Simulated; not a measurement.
# SrVO3: parallel and opposed starts, part 2 of 2

A self-consistent run ends on one state, which hangs on the start. Several orders of SrVO3 are therefore started and their energies compared.

Plane-wave spin-polarised DFT; first run at PBEsol with U = 3.2 eV on V d; each input names its own settings.

So far, largest site moment (μB): step 2 (run 1 (ferro +)) 0.869; step 3 (run 2 (antiferro q=(1/2,1/2,1/2) +−)) 0.745.

In doubt: couplings from runs with rigid moments are approximate, which bears on exchange couplings and what follows from them.

### 4. Run 3 (antiferro q=(0,0,1/2) +−)

Level of this step: PBEsol with U = 3.2 eV on V d; plane-wave spin-polarised DFT, collinear, PAW, self-consistent single point; PAW set soft_1.

The density is converged from the given moments; the state reached depends on that start.

To compare like with like, the orbital state of the lowest run so far is carried over.

The cell is doubled to 10 atoms to hold this order.

This run holds the same structure in another cell (a 7.682 → 3.841 Å, b 5.432 → 3.841 Å, c 5.432 → 7.682 Å, α 60.0 → 90.0°, β 45.0 → 90.0°, γ 45.0 → 90.0°).

File input.yaml:

```yaml
crystal:
  lattice:
    - [3.8409, 0.0, 0.0]
    - [0.0, 3.8409, 0.0]
    - [0.0, 0.0, 7.6818]
  atoms:
    - { symbol: Sr, position: [0.5, 0.5, 0.25] }
    - { symbol: Sr, position: [0.5, 0.5, 0.75] }
    - { symbol: V, position: [0.0, 0.0, 0.0], spin: 2.0 }
    - { symbol: V, position: [0.0, 0.0, 0.5], spin: -2.0 }
    - { symbol: O, position: [0.5, 0.0, 0.0] }
    - { symbol: O, position: [0.5, 0.0, 0.5] }
    - { symbol: O, position: [0.0, 0.5, 0.0] }
    - { symbol: O, position: [0.0, 0.5, 0.5] }
    - { symbol: O, position: [0.0, 0.0, 0.25] }
    - { symbol: O, position: [0.0, 0.0, 0.75] }
magnetization:
  spin_polarized: true
kpoints:
  mp_grid: { grid: [8, 8, 4] }
hamiltonian:
  xc: pbesol
  hubbard:
    occupation_matrices:
      a1_more:
        matrix:
          - [0.3254, -0.0059, -0.0059, 0.0, 0.0119]
          - [-0.0059, 0.4814, 0.2373, -0.0103, 0.2373]
          - [-0.0059, 0.2373, 0.4814, 0.0103, 0.2373]
          - [0.0, -0.0103, 0.0103, 0.3254, 0.0]
          - [0.0119, 0.2373, 0.2373, 0.0, 0.4814]
      a1_less:
        matrix:
          - [0.2948, -0.0033, -0.0033, 0.0, 0.0067]
          - [-0.0033, 0.1924, -0.0118, -0.0058, -0.0118]
          - [-0.0033, -0.0118, 0.1924, 0.0058, -0.0118]
          - [0.0, -0.0058, 0.0058, 0.2948, 0.0]
          - [0.0067, -0.0118, -0.0118, 0.0, 0.1924]
    sites:
      - { site: 2, l: d, u_eff: 3.2, starting_ns: [{ spin: up, occupation_matrix: a1_more }, { spin: down, occupation_matrix: a1_less }] }
      - { site: 3, l: d, u_eff: 3.2, starting_ns: [{ spin: up, occupation_matrix: a1_less }, { spin: down, occupation_matrix: a1_more }] }
  pseudopotentials: { kind: paw, paw: { folder: soft_1 }, xc_functional: pbe }
scf:
  occupations: { method: fermi_dirac, width: 0.05 }
  lower_state_search: "off"
checkpoint:
  write: ground.run
  compress: false
  write_wavefunctions: false
  write_every: 100000
```

On the command line:

```console
$ dft run input.yaml --threads 4 --pin off --max-ram 8192MiB --backend cpu --events-out ev --progress --plain --runs-dir out
```

Numbers of over 12 decimals in the logs are rounded to 6 here.

The log of the run:

```text
[...]
Crystal: 10 atoms, lattice volume = 113.326 Å³
Basis set: ecut = 420 eV, 2249 PW (Γ)
Bands: 53, of which v1, the nominal top of the filled ones, is band 41 counted from 1 (40 counted from 0)
Symmetry: 4 space group operations
k-points: 78 of 256
[...]
Starting moments: Σ|m| = 4 μB on 2 of 10 sites
[...]
Free energy (F): -16126.784376 eV
[...]
Internal energy: -16126.774650 eV  (E = F + TS)
E sigma→0 (E₀):  -16126.779513 eV
Entropy (-TS):   -0.009726 eV (-0.973 meV/atom)
Fermi energy:    11.788011 eV
[...]
--- Specified on-site occupations, and those of the state reported ---
  electrons in the specified blocks: 6.5236 specified, 6.5647 found
[...]
Occupation matrices written to <dir>
[key lines of the parts left out:]
SCF converged after 28 iterations
Magnetization: 0.0000 μB (41.0000 up, 41.0000 down)
```

It took 23 s on 4 threads of Arm Neoverse V1, shared host; peak memory 1 GiB.

Site moment by atom:

```tsv
atom	site moment (μB)
Sr1	0.000
Sr2	0.000
V3	0.803
V4	-0.803
O5	-0.051
O6	0.051
O7	-0.051
O8	0.051
O9	0.000
O10	0.000
```

The program warns that the typed orbital occupations were not kept in this run.

The run ends antiferromagnetic, with moments up to 0.803 μB, 0.894 meV an atom below the first run in free energy.

### 5. Start 4: antiferro q=(0,1/2,1/2) +−

The density is converged from the given moments; the state reached depends on that start.

The shells start from the occupation matrices of the lowest run so far, in the hope that the orders share one orbital state.

This order needs a doubled cell of 10 atoms.

This run holds the same structure in another cell (b 3.841 → 7.682 Å, c 7.682 → 5.432 Å, α 90.0 → 45.0°).

input.yaml, the sections that differ from step 4:

```yaml
crystal:
  lattice:
    - [3.8409, 0.0, 0.0]
    - [0.0, 7.6818, 0.0]
    - [0.0, 3.8409, 3.8409]
  atoms:
    - { symbol: Sr, position: [0.5, 0.0, 0.5] }
    - { symbol: Sr, position: [0.5, 0.5, 0.5] }
    - { symbol: V, position: [0.0, 0.0, 0.0], spin: 2.0 }
    - { symbol: V, position: [0.0, 0.5, 0.0], spin: -2.0 }
    - { symbol: O, position: [0.5, 0.0, 0.0] }
    - { symbol: O, position: [0.5, 0.5, 0.0] }
    - { symbol: O, position: [0.0, 0.25, 0.0] }
    - { symbol: O, position: [0.0, 0.75, 0.0] }
    - { symbol: O, position: [0.0, 0.75, 0.5] }
    - { symbol: O, position: [0.0, 0.25, 0.5] }
kpoints:
  mp_grid: { grid: [8, 4, 8] }
# magnetization, hamiltonian, scf, checkpoint: as in step 4
```

The log of the run:

```text
[...]
Crystal: 10 atoms, lattice volume = 113.326 Å³
Basis set: ecut = 420 eV, 2233 PW (Γ)
Bands: 53, of which v1, the nominal top of the filled ones, is band 41 counted from 1 (40 counted from 0)
Symmetry: 2 space group operations
k-points: 132 of 256
[...]
Starting moments: Σ|m| = 4 μB on 2 of 10 sites
[...]
Free energy (F): -16126.762172 eV
[...]
Internal energy: -16126.755806 eV  (E = F + TS)
E sigma→0 (E₀):  -16126.758989 eV
Entropy (-TS):   -0.006367 eV (-0.637 meV/atom)
Fermi energy:    11.768532 eV
[...]
--- Specified on-site occupations, and those of the state reported ---
  electrons in the specified blocks: 6.5236 specified, 6.5159 found
[...]
Occupation matrices written to <dir>
[key lines of the parts left out:]
SCF converged after 18 iterations
Magnetization: 0.0000 μB (41.0000 up, 41.0000 down)
```

Elapsed: 29 s, on 4 threads; peak memory 1.4 GiB.

The run ends antiferromagnetic, with moments up to 0.748 μB, 1.33 meV an atom above the first run in free energy.

### 6. Run 5 (ferro +)

The same order again, its shells started from the orbital state of the lowest run.

File input.yaml:

```yaml
crystal:
  lattice:
    - [3.8409, 0.0, 0.0]
    - [0.0, 3.8409, 0.0]
    - [0.0, 0.0, 3.8409]
  atoms:
    - { symbol: Sr, position: [0.5, 0.5, 0.5] }
    - { symbol: V, position: [0.0, 0.0, 0.0], spin: 2.0 }
    - { symbol: O, position: [0.5, 0.0, 0.0] }
    - { symbol: O, position: [0.0, 0.5, 0.0] }
    - { symbol: O, position: [0.0, 0.0, 0.5] }
magnetization:
  spin_polarized: true
kpoints:
  mp_grid: { grid: [8, 8, 8] }
hamiltonian:
  xc: pbesol
  hubbard:
    occupation_matrices:
      a1_more:
        matrix:
          - [0.3254, -0.0059, -0.0059, 0.0, 0.0119]
          - [-0.0059, 0.4814, 0.2373, -0.0103, 0.2373]
          - [-0.0059, 0.2373, 0.4814, 0.0103, 0.2373]
          - [0.0, -0.0103, 0.0103, 0.3254, 0.0]
          - [0.0119, 0.2373, 0.2373, 0.0, 0.4814]
      a1_less:
        matrix:
          - [0.2948, -0.0033, -0.0033, 0.0, 0.0067]
          - [-0.0033, 0.1924, -0.0118, -0.0058, -0.0118]
          - [-0.0033, -0.0118, 0.1924, 0.0058, -0.0118]
          - [0.0, -0.0058, 0.0058, 0.2948, 0.0]
          - [0.0067, -0.0118, -0.0118, 0.0, 0.1924]
    sites:
      - { site: 1, l: d, u_eff: 3.2, starting_ns: [{ spin: up, occupation_matrix: a1_more }, { spin: down, occupation_matrix: a1_less }] }
  pseudopotentials: { kind: paw, paw: { folder: soft_1 }, xc_functional: pbe }
scf:
  occupations: { method: fermi_dirac, width: 0.05 }
  lower_state_search: "off"
checkpoint:
  write: ground.run
  compress: false
  write_wavefunctions: false
  write_every: 100000
```

The log of the run:

```text
[...]
Crystal: 5 atoms, lattice volume = 56.663 Å³
Basis set: ecut = 420 eV, 1141 PW (Γ)
Bands: 27, of which v1, the nominal top of the filled ones, is band 21 counted from 1 (20 counted from 0)
Symmetry: 4 space group operations
k-points: 150 of 512
[...]
Starting moments: Σ|m| = 2 μB on 1 of 5 sites
[...]
Free energy (F): -8063.387715 eV
[...]
Internal energy: -8063.378774 eV  (E = F + TS)
E sigma→0 (E₀):  -8063.383245 eV
Entropy (-TS):   -0.008942 eV (-1.788 meV/atom)
Fermi energy:    11.931027 eV
[...]
--- Specified on-site occupations, and those of the state reported ---
  electrons in the specified blocks: 3.2618 specified, 3.2886 found
[...]
Occupation matrices written to <dir>
[key lines of the parts left out:]
SCF converged after 15 iterations
Magnetization: 1.0000 μB (21.0000 up, 20.0000 down)
```

Run time: 12 s. Hardware: 4 threads; peak memory 0.67 GiB.

The run ends ferromagnetic, with moments up to 0.869 μB.

It ends on the same state as the earlier run of this order.

### 7. Energies of the orders

Lowest of the starts tried; no proof of the ground state. Ranking, by row:

```tsv
typed order	final state	order kept	energy over the lowest (meV an atom)	energy (meV a magnetic atom)	largest moment (μB)	net moment (μB a cell)	atoms
antiferro q=(1/2,1/2,1/2) +-	antiferromagnetic	yes	0	0	0.745	0	10
antiferro q=(0,0,1/2) +-	antiferromagnetic	yes	2.039	10.2	0.803	0	10
ferro +	ferromagnetic	yes	2.933	14.67	0.869	1	5
antiferro q=(0,1/2,1/2) +-	antiferromagnetic	yes	4.259	21.3	0.748	0	10
```

### 8. Do the couplings give these energies?

Couplings from a run on the lowest state (rigid moments), the nearest shells, then any above a tenth of the largest J:

```tsv
pair	distance (Å)	mean J (meV)	range within the shell (meV)
V–V	3.84	-3.70	0
V–V	5.43	0.157	0.14
V–V	6.65	-0.211	0.082
V–V	7.68	0.135	0
V–V	8.59	-0.0171	0.015
V–V	9.41	0.0126	0.0095
```

With E = −Σ J e·e over ordered pairs, summed pair by pair out to 10.86 Å, the orders cost (meV a magnetic atom):

```tsv
typed order	self-consistent	from the couplings
antiferro q=(1/2,1/2,1/2) +-	0.0	0.0
antiferro q=(0,0,1/2) +-	10.2	33.1
ferro +	14.7	48.6
antiferro q=(0,1/2,1/2) +-	21.3	21.4
```

### 9. Summary of results

```json
{
 "lowest state found": "antiferromagnetic (typed antiferro q=(1/2,1/2,1/2) +−)",
 "largest site moment in that state": "0.745 μB",
 "net moment a cell in that state": "0 μB",
 "next state": "antiferromagnetic, 10.2 meV a magnetic atom higher"
}
```

Of the runs that finished, the antiferromagnetic state from the start «antiferro q=(1/2,1/2,1/2) +−» lies lowest, with moments up to 0.745 μB, 10 meV a magnetic atom below the next, another antiferromagnetic state. Some runs did not keep the orbital occupations they were started from; how far that moves their energies was not tested. The couplings rank the orders otherwise than the self-consistent runs; why was not tested. These are free energies at a smearing of 0.05 eV; extrapolated to zero width the step to the next state is 12.1 meV a magnetic atom.

To bear in mind: Only free energies at a smearing of 0.05 eV are compared; with states at the Fermi level the differences shift at zero width. Only 4 distinct end states were reached, which is no proof of the ground state: further patterns and wavevectors are not in the ranking. The cell is a database entry; whether it is the phase that this substance takes at low temperature was not checked, so the results belong to this structure alone. The program's own search for lower states was off in the run that this rests on.

[Logs and program files are shortened in this print: banners, set-up blocks, solver, clock and traceback lines can be left out without a mark of their own.]

[Logs are printed without paths, hosts, clocks, repeated set-up lines and the standing remarks that a program may print on its own settings, such as how far it seeks lower states.]

[Hosts, paths, dates, database ids (printed as entryN), source tags and the programs' standing remarks are cut or masked in the printed files.]

[Where a cell is said to come from a database of computed structures, the database is the Materials Project.]
